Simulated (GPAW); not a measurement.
BaTiO3 (P4mm), treated twice.

The database entry behind the starting cell differs from later determinations by our own check (c/a about 0.6 % short), so it need not match the best structure at ambient conditions.

The structure is tetragonal, space group P4mm (No. 99). Conventional cell: a = 4.000 Å, b = 4.000 Å, c = 4.018 Å, α = 90.00°, β = 90.00°, γ = 90.00°. Ba has 12 O at 2.79 to 2.88 Å nearest. Nearest to Ti lie 6 O at 1.89 to 2.13 Å. Nearest to O lie 2 Ti at 1.89 to 2.13 Å and 4 Ba at 2.83 Å. O has 2 Ti at 2.00 Å and 4 Ba at 2.79 to 2.88 Å nearest. Farther neighbours and most contacts between anions are not listed.

```xyz
5
Lattice="3.9998 0.0000 0.0000 0.0000 3.9998 0.0000 0.0000 0.0000 4.0180" Properties=species:S:1:pos:R:3 pbc="T T T"
Ba    0.0000    0.0000    0.0000
Ti    1.9999    1.9999    1.9688
O     1.9999    1.9999    0.0763
O     1.9999    0.0000    2.0773
O     0.0000    1.9999    2.0773
```

The cell and positions come from the Crystallography Open Database and are kept as given unless a step says otherwise. Spin-orbit coupling is left out unless a run names it.

The first (GPAW, G0W0 on PBE, PAW, 4×4×4 mesh, 268 bands, screening to 150 eV, Godby-Needs plasmon pole) moved the gap on the mesh from 1.81 eV to 3.58 eV.

**Question.** What gap does the second give (GPAW, G0W0 with rALDA vertex on PBE, PAW, 4×4×4 mesh, 124 bands, screening to 90 eV, Godby-Needs plasmon pole)?

3.51 eV, that is −0.06 eV from the first. 

These stock PAW sets were not made for GW.

In the G0W0 with rALDA vertex run levels were corrected at 2 k points alone, so a gap called «on the mesh» is the least over those, and an edge elsewhere would be missed.

Wall times in the study that this comes from, which may hold more runs than are used here (GPAW, PBE, BaTiO3, 5 atoms, k-mesh 4×4×4, cutoff 600 eV), all on 8 MPI ranks of Intel Xeon Platinum 8259CL at 2.50GHz (Skylake/Cascade Lake), shared host:

| run | bands | screening cutoff | frequencies | wall time |
| --- | --- | --- | --- | --- |
| states at fixed density | 278 | – | – | 31 s |
| GW | 268 | 150 eV | plasmon pole | 19 min |
| GW | 124 | 90 eV | plasmon pole | 4.3 min |

Each time is that of one step. Some steps read the files of earlier runs, which need not all be listed here.

[Paths, hosts, dates, memory and timing lines, banners, echoed tables and standing remarks are left out of the program output.]

[Logs are printed without paths, hosts, clocks, repeated set-up lines and the standing remarks that a program may print on its own settings, such as how far it seeks lower states.]

[Runs of the session that timed out or met a known fault of the program may be left out.]

[Hosts, paths, dates, database ids (printed as entryN), source tags and the programs' standing remarks are cut or masked in the printed files.]
